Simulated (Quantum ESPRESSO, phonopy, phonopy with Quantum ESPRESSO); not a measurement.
# BeS (F-43m): phonons against volume, part 8 of 8

Wanted: mode Grüneisen parameters of BeS and a free-energy fit over volumes.

Measurements to reproduce:
- heat capacity C_P per formula unit 34.2 J/mol/K and bulk modulus 105 GPa near room temperature (given in “High-Throughput Prediction of Finite-Temperature Properties using the Quasi-Harmonic Approximation”, 2016, arXiv:1603.06924)

Quantum ESPRESSO 7.5; DFT PBE, scalar-relativistic, plane waves, GBRV ultrasoft pseudopotentials.

So far. Step 24 (Phonons, V/V0 0.97): No mode is imaginary beyond numerical noise along the path. The highest zone-centre mode (no LO–TO term) moved by +4.6 % for a volume change of -3.0 %. Step 24 (Phonons, V/V0 0.97): The time given is that of the 2 pw.x runs on displaced cells behind this step.

The database entry behind the starting cell differs from later determinations by our own check (0.1 to 0.3 % short, probably kX units), so it need not match the best structure at ambient conditions.

### 25. Self-consistent run, V/V0 1.05

A tight ground state at this cell gives the energy of this member; its pressure is the stress at this cutoff, which can carry an offset from the finite basis.

This step: DFT PBE, scalar-relativistic, plane waves, GBRV ultrasoft pseudopotentials (Quantum ESPRESSO 7.5).

System of this step: BeS. Symmetry: F-43m, No. 216, cubic system. Conventional cell: a = 4.957 Å, b = 4.957 Å, c = 4.957 Å, α = 90.00°, β = 90.00°, γ = 90.00°. Nearest to Be lie 4 S at 2.15 Å. Nearest to S lie 4 Be at 2.15 Å. Farther neighbours and most contacts between anions are not listed.

File scf.in:

```
 &control
    calculation='scf',
    prefix='x',
    outdir='./tmp',
    pseudo_dir='./pseudo',
    tprnfor=.true.,
    tstress=.true.,
 /
 &system
    ibrav=0,
    nat=2,
    ntyp=2,
    ecutwfc=45.0,
    ecutrho=270.0,
    occupations='fixed',
    nbnd=7,
 /
 &electrons
    conv_thr=1.0d-12,
    mixing_beta=0.7,
    electron_maxstep=100,
 /
ATOMIC_SPECIES
 Be      9.0122  Be.upf
 S      32.0600  S.upf
CELL_PARAMETERS angstrom
     0.000000000    2.478530177    2.478530177
     2.478530177    0.000000000    2.478530177
     2.478530177    2.478530177    0.000000000
ATOMIC_POSITIONS crystal
 Be     0.000000000   0.000000000   0.000000000
 S      0.250000000   0.250000000   0.250000000
K_POINTS automatic
 8 8 8 0 0 0
```

Started as:

```sh
OMP_NUM_THREADS=1 mpirun -n 4 pw.x -nk 4 -in scf.in > scf.out
```

What it wrote:

```text
[banner, memory and clock lines left out]
Program PWSCF v.7.5

     Message from routine setup:
     using ibrav=0 with symmetry is DISCOURAGED, use correct ibrav instead

     G-vector sticks info

     bravais-lattice index     =            0
     lattice parameter (alat)  =       6.6238  a.u.
     unit-cell volume          =     205.4988 (a.u.)^3
     number of atoms/cell      =            2
     number of atomic types    =            2
     number of electrons       =        10.00
[...]
atom    2 type  2   force =     0.00000000   -0.00000000    0.00000000

     Total force =     0.000000     Total SCF correction =     0.000000

     Computing stress (Cartesian axis) and pressure

          total   stress  (Ry/bohr**3)                   (kbar)     P=      -41.30
  -0.00028077   0.00000000   0.00000000          -41.30        0.00        0.00
  -0.00000000  -0.00028077   0.00000000           -0.00      -41.30        0.00
   0.00000000   0.00000000  -0.00028077            0.00        0.00      -41.30

     XML data file, charge density, pseudopotentials, collected wavefunctions
[key lines of the parts left out:]
!    total energy              =     -52.50064970 Ry
convergence has been achieved in  12 iterations
```

Elapsed: 3.2 s, on 4 MPI ranks of Arm Neoverse V1, shared host; 12 s of CPU time.

The run ends at a pressure of -4.13 GPa.

### 26. Born charges and dielectric tensor

In a polar crystal the Born charges and ε∞ give the long-range dipole term that a finite supercell misses. They are those of this k-mesh and were not tested on a denser one; where the gap is small they converge slowly, and the LO modes with them.

File ph.in:

```
phonons
 &inputph
    prefix='x',
    outdir='./tmp',
    fildyn='x.dyn',
    tr2_ph=1.0d-18,
    epsil=.true.,
 /
0.000000000 0.000000000 0.000000000
```

scf.in is that of step 25.

Started as:

```sh
OMP_NUM_THREADS=1 mpirun -n 4 ph.x -nk 4 -in ph.in > ph.out
```

What it wrote:

```text
[banner, memory and clock lines left out]
Program PHONON v.7.5

     ./tmp/x.save/

     IMPORTANT: XC functional enforced from input :
     Exchange-correlation= PBE
                           (   1   4   3   4   0   0   0)
     Any further DFT definition will be discarded
     Please, verify this is what you really want

     G-vector sticks info

     Reading collected, re-writing distributed wavefunctions in ./tmp/

     Number and degeneracy of irreps per q-point
       N         xq(1)         xq(2)         xq(3)   N irreps
[...]
freq (    1) =      -0.676536 [THz] =     -22.566810 [cm-1]
     freq (    2) =      -0.676536 [THz] =     -22.566810 [cm-1]
     freq (    3) =      -0.676536 [THz] =     -22.566810 [cm-1]
     freq (    4) =      15.529363 [THz] =     518.003792 [cm-1]
     freq (    5) =      15.529363 [THz] =     518.003792 [cm-1]
     freq (    6) =      15.529363 [THz] =     518.003792 [cm-1]
 **************************************************************************

     Mode symmetry, T_d (-43m)  point group:

     freq (   1-   3) =        -22.6  [cm-1]   --> T_2  G_15 P_4   I+R
     freq (   4-   6) =        518.0  [cm-1]   --> T_2  G_15 P_4   I+R
```

Elapsed: 37 s, on 4 MPI ranks; 2.4 min of CPU time.

The Born charges sum to zero within 0.0031 e; the rest is removed before use. Acoustic frequencies in this log differ from zero by the error of the sum rule, which ph.x does not impose.

### 27. Forces on a displaced cell

One atom (for the harmonic constants) or a pair of atoms (for the cubic ones) is moved by a few hundredths of an ångström; the forces on all atoms give a column of force constants. The threshold is tight because the forces are small.

System of this step: BeS. Symmetry: Cm, No. 8, monoclinic system. Conventional cell: a = 12.142 Å, b = 7.010 Å, c = 7.010 Å, α = 90.00°, β = 125.26°, γ = 90.00°. Nearest to Be lie 4 S at 2.13 to 2.16 Å. Nearest to Be lie 4 S at 2.15 Å. Be has 4 S at 2.15 Å nearest. Nearest to Be lie 4 S at 2.15 Å. Farther neighbours and most contacts between anions are not listed.

File disp-00001.in:

```
 &control
    calculation='scf',
    prefix='x',
    outdir='./tmp',
    pseudo_dir='./pseudo',
    tprnfor=.true.,
    disk_io='none',
 /
 &system
    ibrav=0,
    nat=16,
    ntyp=2,
    ecutwfc=45.0,
    ecutrho=270.0,
    occupations='fixed',
    nbnd=42,
 /
 &electrons
    conv_thr=1.0d-11,
    mixing_beta=0.7,
    electron_maxstep=100,
 /
ATOMIC_SPECIES
 Be      9.0122  Be.upf
 S      32.0600  S.upf
CELL_PARAMETERS angstrom
     0.000000000    4.957060354    4.957060354
     4.957060354    0.000000000    4.957060354
     4.957060354    4.957060354    0.000000000
ATOMIC_POSITIONS crystal
 Be     0.002852928   0.000000000   0.000000000
 Be     0.500000000   0.000000000   0.000000000
 Be     0.000000000   0.500000000   0.000000000
 Be     0.500000000   0.500000000   0.000000000
 Be     0.000000000   0.000000000   0.500000000
 Be     0.500000000   0.000000000   0.500000000
 Be     0.000000000   0.500000000   0.500000000
 Be     0.500000000   0.500000000   0.500000000
 S      0.125000000   0.125000000   0.125000000
 S      0.625000000   0.125000000   0.125000000
 S      0.125000000   0.625000000   0.125000000
 S      0.625000000   0.625000000   0.125000000
 S      0.125000000   0.125000000   0.625000000
 S      0.625000000   0.125000000   0.625000000
 S      0.125000000   0.625000000   0.625000000
 S      0.625000000   0.625000000   0.625000000
K_POINTS automatic
 3 3 3 0 0 0
```

Started as:

```sh
OMP_NUM_THREADS=1 mpirun -n 2 pw.x -nk 2 -in disp-00001.in > disp-00001.out
```

What it wrote:

```text
[banner, memory and clock lines left out]
Program PWSCF v.7.5

     Message from routine setup:
     using ibrav=0 with symmetry is DISCOURAGED, use correct ibrav instead

     G-vector sticks info

     bravais-lattice index     =            0
     lattice parameter (alat)  =      13.2476  a.u.
     unit-cell volume          =    1643.9902 (a.u.)^3
     number of atoms/cell      =           16
     number of atomic types    =            2
     number of electrons       =        80.00
[...]
atom    1 type  1   force =    -0.00018032   -0.00438282   -0.00438282
     atom    2 type  1   force =     0.00000376    0.00077740    0.00077740
     atom    3 type  1   force =     0.00037942   -0.00054994    0.00040015
[...]
atom   15 type  2   force =    -0.00001304   -0.00000575   -0.00000575
     atom   16 type  2   force =     0.00001283   -0.00000564   -0.00000564

     Total force =     0.007313     Total SCF correction =     0.000001
     Message from routine punch:
     Nothing written, as per user request (disk_io='none')
[key lines of the parts left out:]
!    total energy              =    -420.00375035 Ry
convergence has been achieved in  15 iterations
```

Run time: 1.8 min. Hardware: 2 MPI ranks; 3.5 min of CPU time.

### 28. Phonons, V/V0 1.05

This step: DFT PBE, scalar-relativistic, plane waves, GBRV ultrasoft pseudopotentials (phonopy with Quantum ESPRESSO 4.10.0 / 7.5).

The job ended after 1.8 min (4 threads; 6.9 min of CPU time).

Phonopy, LO-TO term from ph.x's tensors. Phonon branches along the path, in cm⁻¹:

```csv
point,branch 1,branch 2,branch 3,branch 4,branch 5,branch 6
Γ,0,0,0,519,519,628
halfway,156,156,245,488,488,624
X,235,235,349,452,452,620
halfway,230,254,342,456,461,607
U,218,287,325,466,486,575
jump to K,218,287,325,466,486,575
halfway,133,189,253,502,506,592
Γ,0,0,0,519,519,628
halfway,115,115,239,507,507,604
L,166,166,350,494,494,572
halfway,197,243,335,479,515,550
W,261,268,318,458,527,541
halfway,249,249,336,455,474,595
X,235,235,349,452,452,620
```

The phonon branches as a text plot (rows in cm⁻¹):

```
    615 |***************         ************                 ***
    589 |               **      *            ***             *
    563 |                 *   **                *******    **
    537 |                  ***                         ****
    510 |*****             *********************    ****   **
    484 |     ****       *****                  ********     *
    458 |         *********                             *********
    432 |
    406 |
    379 |
    353 |          *****                        ******        ***
    327 |         *     ****                   *      ********
    301 |       **         ***
    275 |               *** ****             **        *****
    249 |     **      **        *           *         *  ********
    222 |         *********   **                     * **
    196 |    *  **         *    ***        *        ***
    170 |                   ****                *****
    144 |  ** **                *****        ***
    118 |    *                           ** *
     92 |  **                    ****      *
     65 | *                        ***  ***
     39 | *                          *  *
     13 |*                            **
         Γ           X  U|K            Γ         L        W     X
```

No mode is imaginary beyond numerical noise along the path. The highest zone-centre mode (no LO–TO term) moved by -7.1 % for a volume change of +5.0 %.

The time given is that of the 2 pw.x runs on displaced cells behind this step.

### 29. Mode Grüneisen parameters

This step: DFT PBE, scalar-relativistic, plane waves, GBRV ultrasoft pseudopotentials (phonopy 4.10.0).

Numbers from this step:

| Item | Value |
| --- | --- |
| share of modes with a negative Grüneisen parameter | 0.179 |

Mean Grüneisen, by row:

```csv
T (K),heat-capacity-weighted mean,root mean square
50,0.056,0.314
100,0.262,0.573
200,0.649,0.953
300,0.794,1.067
500,0.879,1.127
800,0.909,1.148
```

Table of mean mode Grueneisen parameter by wavenumber:

```csv
wavenumber (cm⁻¹),mean mode Grueneisen parameter
11,-
33,-0.028
55,0.112
77,0.00349
99,0.0107
121,0.0409
143,0.0307
165,-0.0477
187,0.0139
209,0.047
230,0.149
252,0.337
274,0.41
296,0.723
318,0.977
340,1.01
362,0.995
384,-
406,-
428,-
450,-
472,-
494,1.97
516,1.84
538,1.64
560,1.47
582,1.33
604,1.18
626,1.07
648,1
```

Volume series, by row:

```csv
V/V0,V (Å³/atom),pressure (GPa),E - E0 (meV/atom),gap (eV),zero-point energy (meV/atom),lowest on the path (cm⁻¹),highest at Gamma without the LO-TO term (cm⁻¹)
0.97,14.07,3.008,4.065,3.082,76.97,0,584.1
0.985,14.28,1.453,1.014,3.116,75.61,0,571.2
1,14.5,0.006,0,3.149,74.28,0,558.7
1.015,14.72,-1.341,0.884,3.181,72.98,0,546.5
1.03,14.94,-2.593,3.529,3.211,71.7,0,534.5
1.05,15.23,-4.13,9.595,3.249,70.05,0,519.1
```

Optical frequency at Gamma without the LO-TO term, mode 4 against V/V0:

```csv
V/V0,"optical frequency at Gamma without the LO-TO term, mode 4 (cm⁻¹)"
0.9700,584
0.9850,571
1.0000,559
1.0150,546
1.0300,535
1.0500,519
```

Grüneisen at points, by row:

```csv
point,branch,frequency (cm⁻¹),mode Grüneisen parameter
Γ,4,558.7,1.48
Γ,6,658.2,0.96
X,1,233.2,-0.2
X,3,368,1.06
X,4,500,2
X,6,650,0.97
U,1,216,-0.2
U,2,290.5,0.18
U,3,342.9,1.1
U,4,513,1.89
U,5,527.8,1.66
U,6,609.3,1.18
K,1,216,-0.2
K,2,290.5,0.18
K,3,342.9,1.1
K,4,513,1.89
K,5,527.8,1.66
K,6,609.3,1.18
L,1,164.3,-0.21
L,3,367.5,0.97
L,4,537.5,1.69
L,6,603.7,1.11
W,1,264.1,0.17
W,2,268.6,0.01
W,3,336.1,1.14
W,4,506.3,1.97
W,5,560.8,1.26
W,6,581.7,1.47
```

### 30. Free-energy fit

Numbers from this step:

```yaml
volume_expansion_coefficient_at_300_k: 19.04 1e-6/K
isothermal_bulk_modulus_at_300_k: 89.07 GPa
c_p_at_300_k: 18.42 J/mol-atom/K
grueneisen_parameter_at_300_k: 0.818
```

Energy (each curve on its own zero) against volume; values in meV/atom:

```csv
volume (Å³/atom),static,F at 0 K,F at 300 K,F at 900 K
14.066,4.06,7.44,8.12,12.8
14.283,1.01,3.03,3.46,6.37
14.501,0,0.68,0.85,1.93
14.718,0.88,0.27,0.17,-0.61
14.936,3.53,1.64,1.25,-1.42
15.226,9.59,6.04,5.24,-0.01
```

Phonopy-qha, vinet fit of F(V) at each temperature; no electronic free energy. Qha vinet, by row:

```csv
T (K),fitted volume (Å³/atom),alpha_V (1e-6/K),B_T (GPa),C_P (J/mol-atom/K),Grueneisen
100,14.66,2.21,90.58,5.702,0.3079
150,14.66,6.62,90.37,10.03,0.5254
200,14.67,11.58,90.02,13.65,0.6746
250,14.68,15.79,89.57,16.41,0.764
300,14.69,19.04,89.07,18.42,0.8184
350,14.71,21.51,88.53,19.89,0.8535
400,14.72,23.4,87.96,20.97,0.8775
450,14.74,24.88,87.37,21.79,0.8948
500,14.76,26.07,86.77,22.42,0.9079
550,14.78,27.06,86.16,22.91,0.9182
600,14.8,27.9,85.54,23.31,0.9267
650,14.82,28.63,84.9,23.64,0.9338
700,14.84,29.29,84.26,23.92,0.9401
750,14.86,29.88,83.61,24.15,0.9456
800,14.89,30.43,82.95,24.36,0.9507
850,14.91,30.95,82.28,24.54,0.9554
```

Volume expansion coefficient, phonopy-qha, Vinet against temperature:

temperature (K), volume expansion coefficient, phonopy-qha, Vinet (1e-6/K) and a bar:
```
       75        0.9 
      125        4.2 ###
      150        6.6 ######
      200       11.6 ###########
      225       13.8 #############
      275       17.5 ################
      300       19.0 ##################
      350       21.5 ####################
      375       22.5 #####################
      425       24.2 #######################
      450       24.9 ########################
      500       26.1 #########################
      525       26.6 #########################
      575       27.5 ##########################
      600       27.9 ###########################
      650       28.6 ###########################
      675       29.0 ############################
      725       29.6 ############################
      750       29.9 #############################
      800       30.4 #############################
      825       30.7 ##############################
      875       31.2 ##############################
```

The fit gives a volume expansion of 19.0 × 10⁻⁶/K at 300 K.

### 31. What came out

```
volume expansion coefficient at 300 K  : 19.04 1e-6/K
isothermal bulk modulus at 300 K       : 89.07 GPa
C_P at 300 K                           : 18.42 J/mol-atom/K
Grüneisen parameter at 300 K           : 0.818
mean mode Grüneisen parameter at 300 K : 0.794
```

In words: Near room temperature BeS expands by 19.0 × 10⁻⁶/K in volume by PBE, with C_P = 18.4 J/(mol K) per mole of atoms and B_T = 89.1 GPa. The q-mesh is coarse, and the expansion can converge slowly with it. C_P at room temperature is 74 % of the classical 3R an atom, so the stiffest modes are still partly frozen out. A measured bulk modulus near room temperature is 105 GPa (arXiv:1603.06924); the calculated 89.1 GPa differs by -15 %. The table does not say whether its value is isothermal or adiabatic. A measured heat capacity per formula unit near room temperature is 34.2 J/mol/K (arXiv:1603.06924); the calculated 36.8 J/mol/K differs by +8 %. The heat-capacity-weighted Grüneisen parameter goes from 0.056 at 50 K to 0.909 at 800 K; 18 % of the modes stiffen on expansion. Weighting γ by the density of states and each mode's heat capacity at 300 K, modes below 220 cm⁻¹ give about 1 % of the sum of γC that drives the expansion, those up to 440 cm⁻¹ 25 % and the rest 74 %. Among the labelled points γ is largest for branch 4 at X (500 cm⁻¹, 2) and most negative for branch 1 at L (164 cm⁻¹, -0.21). The supercell is small: only its own wavevectors are exact, and branches between them are interpolated and can be misplaced.

[Logs are printed without paths, hosts, clocks, repeated set-up lines and the standing remarks that a program may print on its own settings, such as how far it seeks lower states.]

[Hosts, paths, dates, database ids (printed as entryN), source tags and the programs' standing remarks are cut or masked in the printed files.]

[A step with changed settings may run another functional than the one named; its input shows which.]

[Of the runs on displaced cells, only some may be shown.]
